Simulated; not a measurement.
**From HSE06 to G0W0: Si3N4 (Fd-3m)**

Aim: the quasiparticle gap of Si3N4 (Fd-3m), starting from HSE06.

Main program and level: unnamed code; HSE06, then G0W0 on it, plane waves, PAW.

**What was measured.**

- Gap 4.3 ± 0.25 eV: gap from soft X-ray absorption and emission edges; soft X-ray absorption and emission spectroscopy; powder (earlier literature measurement) (quoted in “Photoluminescence and electronic transitions in cubic silicon nitride”, 2016, pmc:4698759).

Most raw output is cut from this account.

In doubt: masses and optical values from hybrid runs of this build are listed as unsure (step 3), which bears on the screening that GW takes from such a start.

**1. Set-up**

Symmetry: Fd-3m, No. 227, cubic system. Conventional cell: a = 7.787 Å, b = 7.787 Å, c = 7.787 Å, α = 90.00°, β = 90.00°, γ = 90.00°. Si has 6 N at 1.89 Å nearest. Nearest to Si lie 4 N at 1.79 Å. N has 4 Si at 1.79 to 1.89 Å nearest. Farther neighbours and most contacts between anions are not listed.

The cell and positions are those that the Materials Project relaxed with its own functionals (PBE, PBE+U or r2SCAN), kept fixed. This is not the form that Si3N4 usually takes at ambient conditions. The default PAW set here is soft_2. Its files were made with PBE.

**2. The starting point: HSE06**

The screened hybrid is the usual rung above semilocal functionals: a quarter of exact exchange, cut off beyond a few ångström.

This step: DFT, HSE06, plane waves, PAW.

Input file input.yaml:

```yaml
crystal:
  lattice:
    - [0.0, 3.893718, 3.893718]
    - [3.893718, 0.0, 3.893718]
    - [3.893718, 3.893718, 0.0]
  atoms:
    - { symbol: Si, position: [0.125, 0.125, 0.625] }
    - { symbol: Si, position: [0.125, 0.625, 0.125] }
    - { symbol: Si, position: [0.625, 0.125, 0.125] }
    - { symbol: Si, position: [0.125, 0.125, 0.125] }
    - { symbol: Si, position: [0.75, 0.75, 0.75] }
    - { symbol: Si, position: [0.5, 0.5, 0.5] }
    - { symbol: "N", position: [0.367563, 0.367563, 0.367563] }
    - { symbol: "N", position: [0.352689, 0.882437, 0.882437] }
    - { symbol: "N", position: [0.882437, 0.882437, 0.352689] }
    - { symbol: "N", position: [0.882437, 0.352689, 0.882437] }
    - { symbol: "N", position: [0.367563, 0.367563, 0.897311] }
    - { symbol: "N", position: [0.367563, 0.897311, 0.367563] }
    - { symbol: "N", position: [0.882437, 0.882437, 0.882437] }
    - { symbol: "N", position: [0.897311, 0.367563, 0.367563] }
kpoints:
  mp_grid: { grid: [4, 4, 4] }
  band_path:
    path:
      - [0.0, 0.0, 0.0]
      - [0.5, 0.0, 0.5]
      - [0.625, 0.25, 0.625]
      - [0.375, 0.375, 0.75]
      - [0.5, 0.5, 0.5]
      - [0.5, 0.25, 0.75]
      - [0.0, 0.1666666667, -0.1666666667]
    npoints: 1
hamiltonian:
  xc: hse06
scf:
  occupations: { method: fixed }
  n_extra_bands: 8
output:
  eigenvalues: true
```

The run is started by

```
$ dft run input.yaml --threads 24 --pin off --max-ram 82944MiB --backend cuda --events-out ev --progress --plain --runs-dir out --devices 1 --max-vram 78GiB
```

Run time: 5.5 s. Hardware: 1 × NVIDIA GB200 (shared by 2 runs) with 24 threads of Arm Neoverse V2, shared host; peak memory 1.4 GiB.

Numbers from this step:

| Item | Value |
| --- | --- |
| gap | 4.651 eV |
| valence top at | k = (0.000, 0.167, -0.167) |
| conduction bottom at | Γ |
| least direct gap | 4.696 eV |
| exact-exchange fraction | 0.25 |

The gap is indirect, with the least direct gap 0.05 eV higher.

**3. The quasiparticle correction**

G0W0 replaces the xc potential by the self-energy, built once from these orbitals. Only a window of levels is corrected, while the sums run over the empty bands that the input names.

This step: G0W0 on HSE06, plane waves, PAW.

Edit input.yaml of step 2 so:

```diff
@@ -22,12 +22,2 @@
   mp_grid: { grid: [4, 4, 4] }
-  band_path:
-    path:
-      - [0.0, 0.0, 0.0]
-      - [0.5, 0.0, 0.5]
-      - [0.625, 0.25, 0.625]
-      - [0.375, 0.375, 0.75]
-      - [0.5, 0.5, 0.5]
-      - [0.5, 0.25, 0.75]
-      - [0.0, 0.1666666667, -0.1666666667]
-    npoints: 1
 hamiltonian:
@@ -36,4 +26,7 @@
   occupations: { method: fixed }
-  n_extra_bands: 8
-output:
-  eigenvalues: true
+gw:
+  n_empty_bands: 252
+  ecut_chi: 96
+  qp_bands: [v4, c4]
+  qp_kpoints: band_edges
+  screening: { model: contour_deformation }
```

Run time: 11 s. Hardware: 1 × NVIDIA GB200 (shared by 2 runs) with 24 threads; peak memory 1.8 GiB.

Numbers from this step:

```
bands summed                                 : 284
RPA ε∞ on this mesh (eigenvalues)            : 4.328, 4.328, 4.328
plane waves in the screening matrix          : 259
q-points in the mesh                         : 64
G0W0 gap on the mesh                         : 5.056 eV
k of the valence top                         : 0, 0.25, -0.25
k of the conduction bottom                   : 0, 0, 0
starting gap on the mesh                     : 4.681 eV
Z at the valence top                         : 0.8260
Z at the conduction bottom                   : 0.8561
least direct G0W0 gap on the computed points : 5.074 eV
```

The gap on the mesh goes from 4.68 eV to 5.06 eV, a correction of +0.37 eV. Between the two edge states, bare exchange in place of the xc potential would open the gap by 7.46 eV, and correlation takes back 7.08 eV. The start differs from the 4.65 eV found before because this mesh misses an edge.

Limits: finite bands, cutoff and mesh. v1 is the top filled band, c1 the lowest empty one. Levels before and after the correction, in eV, zero at the valence-band top of each column:

```csv
,conduction bottom,valence top
HSE06,4.68,0.00
G0W0,5.06,0.00
```

```csv
,level,occupation,energy (eV)
HSE06,Γ v3-v1,2,-0.015
HSE06,Γ c1-c3,0,4.681
HSE06,(0 0.25 -0.25) v3,2,-1.021
HSE06,(0 0.25 -0.25) v2,2,-0.911
HSE06,(0 0.25 -0.25) v1,2,0.000
HSE06,(0 0.25 -0.25) c1,0,6.484
HSE06,(0 0.25 -0.25) c2,0,7.040
HSE06,(0 0.25 -0.25) c3,0,7.314
G0W0,Γ v3-v1,2,-0.018
G0W0,Γ c1-c3,0,5.056
G0W0,(0 0.25 -0.25) v3,2,-1.104
G0W0,(0 0.25 -0.25) v2,2,-0.995
G0W0,(0 0.25 -0.25) v1,2,0.000
G0W0,(0 0.25 -0.25) c1,0,6.893
G0W0,(0 0.25 -0.25) c2,0,7.494
G0W0,(0 0.25 -0.25) c3,0,7.742
```

Mean over the mesh in bins of 0.25 1/Å. Table of static inverse dielectric function, diagonal by length of q+G:

```csv
length of q+G (Å⁻¹),"static inverse dielectric function, diagonal"
0.35,0.255
0.51,0.274
0.70,0.304
0.96,0.356
1.25,0.415
1.50,0.470
1.76,0.525
2.02,0.577
2.26,0.621
2.49,0.663
2.75,0.707
3.00,0.746
3.25,0.781
3.49,0.812
3.74,0.839
3.99,0.864
4.25,0.886
4.51,0.906
4.76,0.923
4.95,0.935
```

How the two edges are built up, in eV (the quasiparticle level is the starting level plus Σx plus Σc less Vxc):

```csv
run,edge,start,Σx,Σc,Vxc,Z,QP
G0W0,valence top,10.06,-22.36,3.13,-19.37,0.83,10.20
G0W0,conduction bottom,14.74,-8.28,-3.96,-12.75,0.86,15.26
```

For a hybrid start, Vxc holds its share of exact exchange.

The mesh misses an edge: the HSE06 gap is 4.68 eV on it and 4.65 eV over the chosen points and its own mesh together. Taking the shift of +0.37 eV as rigid gives 5.03 eV for the zone.

**4. What came out**

| Quantity | Value |
| --- | --- |
| HSE06 gap | 4.65 eV, indirect (only 45 meV under the direct gap) |
| G0W0 gap on the mesh | 5.06 eV, from k = (0.000, 0.250, -0.250) to k = Γ |
| G0W0 gap over the zone (rigid shift) | 5.03 eV |
| GW settings | 4×4×4 mesh, 252 empty bands, screening to 96 eV |
| known limits | not at the basis limit |

What this shows: The correction moves the gap on the mesh from 4.68 eV to 5.06 eV (+0.37 eV): the valence edge shifts by +0.14 eV and the conduction edge by +0.52 eV on the run's own scale. Z is 0.83 and 0.86 at the edges, as usual for well-defined quasiparticles. The GW step took 11 s, about 2.0 times the 5.5 s of the HSE06 step. Bands and cutoff are finite, so the gap is not at the basis limit. The miss can reach some tenths of an eV and take either sign; the mesh is an error of its own. Against experiment, by G0W0@HSE06: the gap of 5.03 eV lies +0.73 eV from the measured 4.3 ± 0.25 eV (electronic, quoted 2016). The calculation has static nuclei and no excitons; a measured gap holds zero-point and thermal motion, which mostly lowers it. A miss this large is more than these effects usually give: tightly bound excitons can cover part of it, absorption edges can read low, one-shot GW can overshoot, and the runs shown don't tell these apart.

[Paths, hosts, dates, memory and timing lines, banners, echoed tables and standing remarks are left out of the program output.]

[Logs are printed without paths, hosts, clocks, repeated set-up lines and the standing remarks that a program may print on its own settings, such as how far it seeks lower states.]

[Runs of the session that timed out or met a known fault of the program may be left out.]

[Cells called generated may have been cut or substituted from an entry of the Crystallography Open Database or the Materials Project.]

[Hosts, paths, dates, database ids (printed as entryN), source tags and the programs' standing remarks are cut or masked in the printed files.]
